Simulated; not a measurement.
## The vacancy V_N (site 1) in Si3N4 (P6_3/m) at charge 0

One charge state (0) of a vacancy in Si3N4 (P6_3/m), run in a cell of 126 host atoms with 1 N taken out.

Program: an electronic-structure code. Level of theory: plane-wave PAW DFT, PBEsol; relaxation and single points of a defect supercell. Results are calculated unless marked as measured.

## 1. The structure

The cell holds 125 atoms: 54 Si and 71 N. Its edges and angles: a = 13.206 Å, b = 13.206 Å, c = 8.731 Å, α = 90.0°, β = 90.0°, γ = 120.0°. It derives from Si3N4 (space group P6_3/m). Nearest the centre at fractional (0.576, 0.453, 0.583): Si100 at 1.74 Å, Si59 at 1.74 Å, Si56 at 1.74 Å, N62 at 2.78 Å, N122 at 2.82 Å, N81 at 2.82 Å, N115 at 2.82 Å, N74 at 2.82 Å.

The host's dielectric constants go in as inputs: (4.29, 4.29, 4.37) for the electrons alone, (8.29, 8.29, 8.25) with the ions, from a response run on this crystal (DFPT, PBEsol) at that run's own cell.

The cell's shortest repeat is 8.7 Å.

Spin is on, and the cell's moment is fixed at 1 μB.

## 2. Geometry, PBEsol

Each atom starts 0.05 Å or so off its site in a random direction: a symmetric start keeps its symmetry, and would miss off-centre moves and Jahn–Teller distortions. Forces are taken at one point at (¼, ¼, ¼). The electron count is odd, so at least one spin is unpaired; this run locks the moment at 1 μB.

q0_M1.relax/input.yaml

```yaml
crystal:
  lattice:
    - [11.43668588, 6.60297367, 0.0]
    - [-11.43668588, 6.60297367, 0.0]
    - [0.0, 0.0, 8.73076733]
  atoms:
    - { symbol: Si, position: [0.01950046, 0.80655545, 0.25] }
    - { symbol: Si, position: [0.3528338, 0.47322211, 0.25] }
    - { symbol: Si, position: [0.68616713, 0.13988878, 0.25] }
    - { symbol: Si, position: [0.21294502, 0.01950046, 0.08333333] }
    - { symbol: Si, position: [0.54627835, 0.68616713, 0.08333333] }
    - { symbol: Si, position: [0.87961168, 0.3528338, 0.08333333] }
    - { symbol: Si, position: [0.13988878, 0.45372165, 0.08333333] }
    - { symbol: Si, position: [0.47322211, 0.12038832, 0.08333333] }
    - { symbol: Si, position: [0.80655545, 0.78705498, 0.08333333] }
    - { symbol: Si, position: [0.19344455, 0.21294502, 0.25] }
    - { symbol: Si, position: [0.52677789, 0.87961168, 0.25] }
    - { symbol: Si, position: [0.86011122, 0.54627835, 0.25] }
    - { symbol: Si, position: [0.12038832, 0.6471662, 0.25] }
    - { symbol: Si, position: [0.45372165, 0.31383287, 0.25] }
    - { symbol: Si, position: [0.78705498, 0.98049954, 0.25] }
    - { symbol: Si, position: [0.31383287, 0.86011122, 0.08333333] }
    - { symbol: Si, position: [0.6471662, 0.52677789, 0.08333333] }
    - { symbol: Si, position: [0.98049954, 0.19344455, 0.08333333] }
    - { symbol: "N", position: [0.0, 0.66666667, 0.25] }
    - { symbol: "N", position: [0.33333333, 0.33333333, 0.25] }
    - { symbol: "N", position: [0.66666667, 0.0, 0.25] }
    - { symbol: "N", position: [0.0, 0.33333333, 0.08333333] }
    - { symbol: "N", position: [0.33333333, 0.0, 0.08333333] }
    - { symbol: "N", position: [0.66666667, 0.66666667, 0.08333333] }
    - { symbol: "N", position: [0.21345843, 0.45653274, 0.25] }
    - { symbol: "N", position: [0.54679176, 0.12319941, 0.25] }
    - { symbol: "N", position: [0.8801251, 0.78986608, 0.25] }
    - { symbol: "N", position: [0.09025902, 0.8801251, 0.08333333] }
    - { symbol: "N", position: [0.42359235, 0.54679176, 0.08333333] }
    - { symbol: "N", position: [0.75692569, 0.21345843, 0.08333333] }
    - { symbol: "N", position: [0.12319941, 0.57640765, 0.08333333] }
    - { symbol: "N", position: [0.45653274, 0.24307431, 0.08333333] }
    - { symbol: "N", position: [0.78986608, 0.90974098, 0.08333333] }
    - { symbol: "N", position: [0.21013392, 0.09025902, 0.25] }
    - { symbol: "N", position: [0.54346726, 0.75692569, 0.25] }
    - { symbol: "N", position: [0.87680059, 0.42359235, 0.25] }
    - { symbol: "N", position: [0.1198749, 0.21013392, 0.08333333] }
    - { symbol: "N", position: [0.45320824, 0.87680059, 0.08333333] }
    - { symbol: "N", position: [0.78654157, 0.54346726, 0.08333333] }
    - { symbol: "N", position: [0.24307431, 0.78654157, 0.25] }
    - { symbol: "N", position: [0.57640765, 0.45320824, 0.25] }
    - { symbol: "N", position: [0.90974098, 0.1198749, 0.25] }
    - { symbol: Si, position: [0.01950046, 0.80655545, 0.58333333] }
    - { symbol: Si, position: [0.3528338, 0.47322211, 0.58333333] }
    - { symbol: Si, position: [0.68616713, 0.13988878, 0.58333333] }
    - { symbol: Si, position: [0.21294502, 0.01950046, 0.41666667] }
    - { symbol: Si, position: [0.54627835, 0.68616713, 0.41666667] }
    - { symbol: Si, position: [0.87961168, 0.3528338, 0.41666667] }
    - { symbol: Si, position: [0.13988878, 0.45372165, 0.41666667] }
    - { symbol: Si, position: [0.47322211, 0.12038832, 0.41666667] }
    - { symbol: Si, position: [0.80655545, 0.78705498, 0.41666667] }
    - { symbol: Si, position: [0.19344455, 0.21294502, 0.58333333] }
    - { symbol: Si, position: [0.52677789, 0.87961168, 0.58333333] }
    - { symbol: Si, position: [0.86011122, 0.54627835, 0.58333333] }
    - { symbol: Si, position: [0.12038832, 0.6471662, 0.58333333] }
    - { symbol: Si, position: [0.45372165, 0.31383287, 0.58333333] }
    - { symbol: Si, position: [0.78705498, 0.98049954, 0.58333333] }
    - { symbol: Si, position: [0.31383287, 0.86011122, 0.41666667] }
    - { symbol: Si, position: [0.6471662, 0.52677789, 0.41666667] }
    - { symbol: Si, position: [0.98049954, 0.19344455, 0.41666667] }
    - { symbol: "N", position: [0.0, 0.66666667, 0.58333333] }
    - { symbol: "N", position: [0.33333333, 0.33333333, 0.58333333] }
    - { symbol: "N", position: [0.66666667, 0.0, 0.58333333] }
    - { symbol: "N", position: [0.0, 0.33333333, 0.41666667] }
    - { symbol: "N", position: [0.33333333, 0.0, 0.41666667] }
    - { symbol: "N", position: [0.66666667, 0.66666667, 0.41666667] }
    - { symbol: "N", position: [0.21345843, 0.45653274, 0.58333333] }
    - { symbol: "N", position: [0.54679176, 0.12319941, 0.58333333] }
    - { symbol: "N", position: [0.8801251, 0.78986608, 0.58333333] }
    - { symbol: "N", position: [0.09025902, 0.8801251, 0.41666667] }
    - { symbol: "N", position: [0.42359235, 0.54679176, 0.41666667] }
    - { symbol: "N", position: [0.75692569, 0.21345843, 0.41666667] }
    - { symbol: "N", position: [0.12319941, 0.57640765, 0.41666667] }
    - { symbol: "N", position: [0.45653274, 0.24307431, 0.41666667] }
    - { symbol: "N", position: [0.78986608, 0.90974098, 0.41666667] }
    - { symbol: "N", position: [0.21013392, 0.09025902, 0.58333333] }
    - { symbol: "N", position: [0.54346726, 0.75692569, 0.58333333] }
    - { symbol: "N", position: [0.87680059, 0.42359235, 0.58333333] }
    - { symbol: "N", position: [0.1198749, 0.21013392, 0.41666667] }
    - { symbol: "N", position: [0.45320824, 0.87680059, 0.41666667] }
    - { symbol: "N", position: [0.78654157, 0.54346726, 0.41666667] }
    - { symbol: "N", position: [0.24307431, 0.78654157, 0.58333333] }
    - { symbol: "N", position: [0.90974098, 0.1198749, 0.58333333] }
    - { symbol: Si, position: [0.01950046, 0.80655545, 0.91666667] }
    - { symbol: Si, position: [0.3528338, 0.47322211, 0.91666667] }
    - { symbol: Si, position: [0.68616713, 0.13988878, 0.91666667] }
    - { symbol: Si, position: [0.21294502, 0.01950046, 0.75] }
    - { symbol: Si, position: [0.54627835, 0.68616713, 0.75] }
    - { symbol: Si, position: [0.87961168, 0.3528338, 0.75] }
    - { symbol: Si, position: [0.13988878, 0.45372165, 0.75] }
    - { symbol: Si, position: [0.47322211, 0.12038832, 0.75] }
    - { symbol: Si, position: [0.80655545, 0.78705498, 0.75] }
    - { symbol: Si, position: [0.19344455, 0.21294502, 0.91666667] }
    - { symbol: Si, position: [0.52677789, 0.87961168, 0.91666667] }
    - { symbol: Si, position: [0.86011122, 0.54627835, 0.91666667] }
    - { symbol: Si, position: [0.12038832, 0.6471662, 0.91666667] }
    - { symbol: Si, position: [0.45372165, 0.31383287, 0.91666667] }
    - { symbol: Si, position: [0.78705498, 0.98049954, 0.91666667] }
    - { symbol: Si, position: [0.31383287, 0.86011122, 0.75] }
    - { symbol: Si, position: [0.6471662, 0.52677789, 0.75] }
    - { symbol: Si, position: [0.98049954, 0.19344455, 0.75] }
    - { symbol: "N", position: [0.0, 0.66666667, 0.91666667] }
    - { symbol: "N", position: [0.33333333, 0.33333333, 0.91666667] }
    - { symbol: "N", position: [0.66666667, 0.0, 0.91666667] }
    - { symbol: "N", position: [0.0, 0.33333333, 0.75] }
    - { symbol: "N", position: [0.33333333, 0.0, 0.75] }
    - { symbol: "N", position: [0.66666667, 0.66666667, 0.75] }
    - { symbol: "N", position: [0.21345843, 0.45653274, 0.91666667] }
    - { symbol: "N", position: [0.54679176, 0.12319941, 0.91666667] }
    - { symbol: "N", position: [0.8801251, 0.78986608, 0.91666667] }
    - { symbol: "N", position: [0.09025902, 0.8801251, 0.75] }
    - { symbol: "N", position: [0.42359235, 0.54679176, 0.75] }
    - { symbol: "N", position: [0.75692569, 0.21345843, 0.75] }
    - { symbol: "N", position: [0.12319941, 0.57640765, 0.75] }
    - { symbol: "N", position: [0.45653274, 0.24307431, 0.75] }
    - { symbol: "N", position: [0.78986608, 0.90974098, 0.75] }
    - { symbol: "N", position: [0.21013392, 0.09025902, 0.91666667] }
    - { symbol: "N", position: [0.54346726, 0.75692569, 0.91666667] }
    - { symbol: "N", position: [0.87680059, 0.42359235, 0.91666667] }
    - { symbol: "N", position: [0.1198749, 0.21013392, 0.75] }
    - { symbol: "N", position: [0.45320824, 0.87680059, 0.75] }
    - { symbol: "N", position: [0.78654157, 0.54346726, 0.75] }
    - { symbol: "N", position: [0.24307431, 0.78654157, 0.91666667] }
    - { symbol: "N", position: [0.57640765, 0.45320824, 0.91666667] }
    - { symbol: "N", position: [0.90974098, 0.1198749, 0.91666667] }
  host:
    repeats: [1, 1, 3]
    atoms:
      - { symbol: Si, position: [0.01950046, 0.80655545, 0.75] }
      - { symbol: Si, position: [0.3528338, 0.47322211, 0.75] }
      # ... 40 more atoms of the perfect host
basis:
  ecutwfc: 420
  xc_grid: 2
hamiltonian:
  xc: pbesol
  pseudopotentials: { kind: paw, paw: { folder: soft_1 }, xc_functional: pbe }
kpoints:
  mp_grid: { grid: [1, 1, 1], shift: [0.25, 0.25, 0.25] }
magnetization:
  spin_polarized: true
  initial_magnetization: 1
  spin_locking: { lock_magnetization: hard }
scf:
  occupations: { method: fixed }
  max_iter: 80
output:
  forces: true
  charged_corrections:
    epsilon: [4.29, 4.29, 4.37]
    static_epsilon: [8.29, 8.29, 8.25]
    defect_position: [0.576408, 0.453208, 0.583333]
relax:
  f_tol: 0.02
  max_steps: 80
  random_displacement: { amplitude: 0.05, seed: 1795 }
checkpoint:
  write: "../q0_M1.relax.run"
  compress: false
  write_wavefunctions: true
  write_every: 100000
```

The run is started by

```bash
> dft run input.yaml --threads 8 --pin off --max-ram 22609MiB --backend cpu --events-out ev --progress --plain --runs-dir out
```

Numbers of over 12 decimals in the logs are rounded to 6 here.

The program printed:

```text
[... repeated set-up lines and file paths are left out, and long positions are rounded to six places ...]
Engine: dft, aarch64-unknown-linux-gnu
Pseudopotentials: kind: paw
Pseudopotential: Si, paw, valence charge 4, recommended cutoff 420 eV (normal), soft_1/Si.paw
Pseudopotential: N, paw, valence charge 5, recommended cutoff 420 eV (normal), soft_1/N.paw
Functional definition: PBEsol
  exchange = pbesol_x
  correlation = pbesol_c
Crystal: 125 atoms, lattice volume = 1318.628 Å³
Basis set: ecut = 420 eV, 25805 PW (Γ), exchange–correlation on 180×180×120 points (8 copies of the dense FFT grid, shifted against one another)
Bands: 411, of which v1, the nominal top of the filled ones, is band 286 counted from 1 (285 counted from 0)
Symmetry: 1 space group operations
k-points: 1
Non-local potential: Si, projectors of the file, l = 0: 2, l = 1: 2, l = 2: 1
Non-local potential: N, projectors of the file, l = 0: 2, l = 1: 2, l = 2: 1
PAW form: soft (Blöchl's): semilocal exchange-correlation on the pseudo side does not see the compensation charge
PAW frozen core: Si, regenerated for the run's functional, and the local potential with it (the file was generated under x = pbe(κ = 0.804, μ = 0.219515), c = pbe(β = 0.066725))
PAW frozen core: N, regenerated for the run's functional, and the local potential with it (the file was generated under x = pbe(κ = 0.804, μ = 0.219515), c = pbe(β = 0.066725))
PAW one-centre angular grid: Si, 110 points (default); XC on 64 Gauss nodes
PAW one-centre angular grid: N, 110 points (default); XC on 64 Gauss nodes
Initial density: superposition of atomic densities (chi_scale 0.1, normalization cell, long waves kept (reshape's long-wave potential 0.21 eV rms))
Starting moments: Σ|m| = 1 μB on 125 of 125 sites
Initial wavefunctions: pseudopotential atomic-orbital guess
Functional: x = pbesol(κ = 0.804, μ = 0.123457), c = pbesol(β = 0.046)
SCF iter   1: F=—  HF=-60669.666126 eV  |F-HF|=—  |Δ(HF+E_count)|=         —  Δρ=7.36e-2 (↑7.32e-2 ↓7.36e-2)  dr2=2.99e2  dr2_m=9.32e-2  M=1.000 μB ∫|m|=1.023 μB  β_m=0.30  ethr=3.10e-3  ⟨swp⟩=6.0  Hψ=3268  notcnv=0  defer=242
preconditioner: auto → Resta (q_TF=auto, 2.373 Å⁻¹)  ε∞=3.6  [insulator: Δε(μ)=0.102 eV  Ē_g=15.283 eV  n_scr=282 (ndim 8)  ℏωp=24.4 eV  f_vac=0.009  ε∞_Penn≈3.6]
spin=Collinear: Resta preconditioning applied to the charge; magnetization (m = ρ↑ − ρ↓) channel mixes plain (no charge-response kernel on spin).
SCF iter   2: F=—  HF=-60597.349459 eV  |F-HF|=—  |Δ(HF+E_count)|=    7.23e1  Δρ=3.75e-2 (↑3.72e-2 ↓3.75e-2)  dr2=7.50e1  dr2_m=3.74e-2  M=1.000 μB ∫|m|=1.017 μB  β_m=0.44  ethr=3.10e-3  ⟨swp⟩=3.0  Hψ=1421  notcnv=0  defer=247
SCF iter   3: F=—  HF=-60576.234763 eV  |F-HF|=—  |Δ(HF+E_count)|=    2.11e1  Δρ=1.40e-2 (↑1.40e-2 ↓1.39e-2)  dr2=5.31e0  dr2_m=1.01e-2  M=1.000 μB ∫|m|=1.065 μB  β_m=0.69  ethr=3.10e-3  ⟨swp⟩=3.0  Hψ=1281  notcnv=0  defer=247
SCF iter   4: F=—  HF=-60575.441009 eV  |F-HF|=—  |Δ(HF+E_count)|=   7.94e-1  Δρ=5.89e-3 (↑5.89e-3 ↓1.90e-3)  dr2=1.13e0  dr2_m=8.11e-2  M=1.000 μB ∫|m|=1.099 μB  β_m=0.56  ethr=9.30e-4  ⟨swp⟩=3.5  Hψ=1061  notcnv=0  defer=247
SCF iter   5: F=—  HF=-60575.347031 eV  |F-HF|=—  |Δ(HF+E_count)|=   9.40e-2  Δρ=1.43e-3 (↑1.43e-3 ↓9.16e-4)  dr2=8.45e-2  dr2_m=3.60e-3  M=1.000 μB ∫|m|=1.039 μB  β_m=0.72  ethr=1.98e-4  ⟨swp⟩=3.0  Hψ=739  notcnv=0  defer=247
SCF iter   6: F=—  HF=-60575.370830 eV  |F-HF|=—  |Δ(HF+E_count)|=   2.38e-2  Δρ=6.86e-4 (↑6.86e-4 ↓5.03e-4)  dr2=2.29e-2  dr2_m=5.67e-4  M=1.000 μB ∫|m|=1.031 μB  β_m=0.76  ethr=1.48e-5  ⟨swp⟩=3.5  Hψ=986  notcnv=0  defer=247
SCF iter   7: F=—  HF=-60575.380745 eV  |F-HF|=—  |Δ(HF+E_count)|=   9.91e-3  Δρ=5.02e-4 (↑5.02e-4 ↓2.49e-4)  dr2=8.61e-3  dr2_m=5.07e-4  M=1.000 μB ∫|m|=1.034 μB  β_m=0.73  ethr=4.01e-6  ⟨swp⟩=3.0  Hψ=1015  notcnv=0  defer=247
SCF iter   8: F=—  HF=-60575.382781 eV  |F-HF|=—  |Δ(HF+E_count)|=   2.04e-3  Δρ=3.93e-4 (↑3.93e-4 ↓9.55e-5)  dr2=4.10e-3  dr2_m=4.53e-4  M=1.000 μB ∫|m|=1.032 μB  β_m=0.77  ethr=1.51e-6  ⟨swp⟩=2.5  Hψ=1065  notcnv=0  defer=247
SCF iter   9: F=—  HF=-60575.383555 eV  |F-HF|=—  |Δ(HF+E_count)|=   7.73e-4  Δρ=1.92e-4 (↑1.92e-4 ↓5.60e-5)  dr2=1.06e-3  dr2_m=9.89e-5  M=1.000 μB ∫|m|=1.033 μB  β_m=0.84  ethr=7.17e-7  ⟨swp⟩=2.5  Hψ=857  notcnv=0  defer=247
SCF iter  10: F=—  HF=-60575.383784 eV  |F-HF|=—  |Δ(HF+E_count)|=   2.30e-4  Δρ=1.17e-4 (↑1.17e-4 ↓2.39e-5)  dr2=3.86e-4  dr2_m=3.57e-5  M=1.000 μB ∫|m|=1.033 μB  β_m=0.77  ethr=1.85e-7  ⟨swp⟩=2.0  Hψ=1002  notcnv=0  defer=247
SCF iter  11: F=—  HF=-60575.383780 eV  |F-HF|=—  |Δ(HF+E_count)|=   4.46e-6  Δρ=2.38e-5 (↑2.38e-5 ↓9.58e-6)  dr2=2.27e-5  dr2_m=1.12e-6  M=1.000 μB ∫|m|=1.033 μB  β_m=0.81  ethr=6.77e-8  ⟨swp⟩=2.0  Hψ=638  notcnv=0  defer=247
SCF iter  12: F=—  HF=-60575.383784 eV  |F-HF|=—  |Δ(HF+E_count)|=   3.93e-6  Δρ=1.69e-5 (↑1.69e-5 ↓5.04e-6)  dr2=7.12e-6  dr2_m=8.32e-7  M=1.000 μB ∫|m|=1.033 μB  β_m=0.73  ethr=1.75e-9  ⟨swp⟩=4.0  Hψ=1974  notcnv=0
SCF iter  13: F=—  HF=-60575.383784 eV  |F-HF|=—  |Δ(HF+E_count)|=   4.38e-7  Δρ=1.61e-5 (↑1.61e-5 ↓1.81e-6)  dr2=6.34e-6  dr2_m=7.76e-7  M=1.000 μB ∫|m|=1.033 μB  β_m=0.87  ethr=1.25e-9  ⟨swp⟩=3.0  Hψ=1660  notcnv=0
[...]
relax step   2: F+E_penalty+E_count = -60578.65146802 eV  Δ(F+E_penalty+E_count) = -3.268e0 eV  max|allowed force component| = 1.682e0 eV/Å  Δτ_max = 0.1314 Å  (5 SCF iters, dr2 threshold 1.00e-4 eV, accepted)
relax step   3: F+E_penalty+E_count = -60580.33615748 eV  Δ(F+E_penalty+E_count) = -1.685e0 eV  max|allowed force component| = 5.263e-1 eV/Å  Δτ_max = 0.1674 Å  (6 SCF iters, dr2 threshold 1.00e-4 eV, accepted)
relax step   4: F+E_penalty+E_count = -60580.11792556 eV  Δ(F+E_penalty+E_count) = +2.182e-1 eV  max|allowed force component| = 1.417e0 eV/Å  Δτ_max = 0.2000 Å  (7 SCF iters, dr2 threshold 2.71e-5 eV, rejected (line search))
relax step   5: F+E_penalty+E_count = -60580.44387097 eV  Δ(F+E_penalty+E_count) = -1.077e-1 eV  max|allowed force component| = 1.526e-1 eV/Å  Δτ_max = 0.0829 Å  (9 SCF iters, accepted)
relax step   6: F+E_penalty+E_count = -60580.45181781 eV  Δ(F+E_penalty+E_count) = -7.947e-3 eV  max|allowed force component| = 1.139e-1 eV/Å  Δτ_max = 0.0136 Å  (6 SCF iters, dr2 threshold 1.96e-6 eV, accepted)
relax step   7: F+E_penalty+E_count = -60580.45485255 eV  Δ(F+E_penalty+E_count) = -3.035e-3 eV  max|allowed force component| = 4.861e-2 eV/Å  Δτ_max = 0.0188 Å  (6 SCF iters, dr2 threshold 1.09e-6 eV, accepted)
relax step   8: F+E_penalty+E_count = -60580.45022471 eV  Δ(F+E_penalty+E_count) = +4.628e-3 eV  max|allowed force component| = 2.138e-1 eV/Å  Δτ_max = 0.0401 Å  (7 SCF iters, dr2 threshold 4.30e-7 eV, rejected (line search))
[...]
relax step   9: F+E_penalty+E_count = -60580.45587739 eV  Δ(F+E_penalty+E_count) = -1.025e-3 eV  max|allowed force component| = 1.782e-2 eV/Å  Δτ_max = 0.0172 Å  (7 SCF iters, accepted)
NSCF: frozen V_eff on 1 k-points
the band table was solved once a step of the walk had ended and its energy, with any forces and stress, was formed, with the checks that follow a solve (4245 applications of the Hamiltonian). They found nothing against the state; [...]
SCF converged after 7 iterations
Stability checked in part: among states of this total moment the steps that led to this state did not find it unstable. No probe was made; neither looks for a lower state of another moment (fixed_total_moment; see scf.lower_state_search)
Magnetization: 1.0000 μB (286.0000 up, 285.0000 down)
Absolute magnetization: 1.0720 μB (∫|ρ↑−ρ↓|, with the PAW one-centre terms)
Spin contamination: 0.0029 ħ² per cell (⟨S²⟩ above its minimum at these occupations)
Per-site moments (μB) at R_I (Å): [(-3.7812107918584304e-6, 0.716467), (4.317034982825201e-5, 0.714253), (8.468221867160563e-5, 0.715030), [... 122 left out ...]
Free energy (F): -60580.455877 eV
Harris-Foulkes:  -60580.455877 eV  (|F-HF|=1.33e-8)
Internal energy: -60580.455877 eV  (E = F + TS)
E sigma→0 (E₀):  -60580.455877 eV
Fermi energy:    9.559942 (↑ 9.559942, ↓ 7.830087) eV
--- Per-component energies (eV) ---
  E_band       = 460.029089
  E_kinetic    = 11805.698472
  E_local      = -18204.678235  (includes V_loc(G=0)·N_el)
  E_nonlocal   = 3635.472840
  E_hartree    = 6424.640570
  E_xc         = -7310.100284
  E_vxc        = -8050.301702  (∫ρ·V_xc dr)
  E_paw        = -35669.677330  (= ΣΔE_a)
  E_vpaw       = -1575.511812  (= ΣTr[D̂ρ^β])
  E_aug_tail   = 0.063564  (compensation charges beyond the density's cutoff)
  E_ewald      = -21265.574768
  E_core_change = 3.699294  (= ΣΔE_core)
  E_smearing   = -0.000000  (= −TS)
  E_closure    = 0.000000  (closes the sum)
  Σ components = -60580.455877   (vs F -60580.455877, Δ=0.00e0)
--- Forces (eV/Å), atoms counted from 1 ---
  atom   1  Si     0.00098437    -0.00091305     0.00166222
  atom   2  Si    -0.00030498    -0.00221078     0.00270673
  [... 53 atoms left out ...]
  atom  56  Si     0.00230059    -0.00640822     0.00697273
  [... 2 atoms left out ...]
  atom  59  Si    -0.00121509     0.01781827    -0.00914045
  [... 2 atoms left out ...]
  atom  62  N     -0.00484233     0.00121404    -0.00071552
  [... 3 atoms left out ...]
  atom  66  N      0.00454936    -0.00730309     0.00379478
  [... 7 atoms left out ...]
  atom  74  N     -0.00112380    -0.00101717    -0.00571543
  [... 6 atoms left out ...]
  atom  81  N     -0.00487971    -0.00144453     0.00697037
  [... 18 atoms left out ...]
  atom 100  Si    -0.00289372     0.00570225     0.00108632
  [... 6 atoms left out ...]
  atom 107  N      0.00112255     0.00306047    -0.00432872
  [... 7 atoms left out ...]
  atom 115  N     -0.00528968    -0.00097849     0.00120599
  [... 6 atoms left out ...]
  atom 122  N     -0.00194946     0.00153816    -0.00228007
  [... 3 atoms left out ...]
  max |Σ_I F_I| component: 4.90e-5 eV/Å
--- Band table (eV) ---
  k-point 0 ↑: bands = ["-9.8643", "-9.7140", "-9.6596", "-9.2318", [... 403 left out ...] "17.0588", "17.0913", "17.1133", "17.1216"]
  k-point 0 ↓: bands = ["-9.8605", "-9.7127", "-9.6510", "-9.2279", [... 403 left out ...] "17.0676", "17.1019", "17.1254", "17.1312"]
--- Relaxed structure (9 steps of the walk, 7 accepted, 0 SCFs on fresh bases) ---
  F+E_penalty+E_count = -60580.45587739 eV   max|allowed force component| = 1.782e-2 eV/Å
  atoms:
    - { symbol: Si, position: [0.017793, 0.805558, 0.252450] }
    - { symbol: Si, position: [0.352791, 0.472795, 0.249457] }
    [... 53 atoms left out ...]
    - { symbol: Si, position: [0.463728, 0.325029, 0.564743] }
    [... 2 atoms left out ...]
    - { symbol: Si, position: [0.632308, 0.511927, 0.427624] }
    [... 2 atoms left out ...]
    - { symbol: N, position: [0.338315, 0.337368, 0.580599] }
    [... 3 atoms left out ...]
    - { symbol: N, position: [0.661147, 0.658503, 0.424902] }
    [... 7 atoms left out ...]
    - { symbol: N, position: [0.454914, 0.239776, 0.407174] }
    [... 6 atoms left out ...]
    - { symbol: N, position: [0.777628, 0.534895, 0.423674] }
    [... 18 atoms left out ...]
    - { symbol: Si, position: [0.650290, 0.531622, 0.752354] }
    [... 6 atoms left out ...]
    - { symbol: N, position: [0.668132, 0.671025, 0.757122] }
    [... 7 atoms left out ...]
    - { symbol: N, position: [0.468934, 0.255424, 0.736553] }
    [... 6 atoms left out ...]
    - { symbol: N, position: [0.787997, 0.543742, 0.753945] }
    [... 3 atoms left out ...]
```

Wall time 5 min (8 threads of Arm Neoverse V2, shared host); peak memory 5.5 GiB; 38 min of CPU time.

(Part 1 of 2 ends here.)

[Logs are printed without paths, hosts, clocks, repeated set-up lines and the standing remarks that a program may print on its own settings, such as how far it seeks lower states.]

[Hosts, paths, dates, database ids (printed as entryN), source tags and the programs' standing remarks are cut or masked in the printed files.]

[A defect's name tells the site on which it was built; relaxed atoms can leave that site.]

[For some hosts the program warned that the k-mesh of the response run may be too coarse for force constants and the static dielectric constant; such warnings are not shown here.]
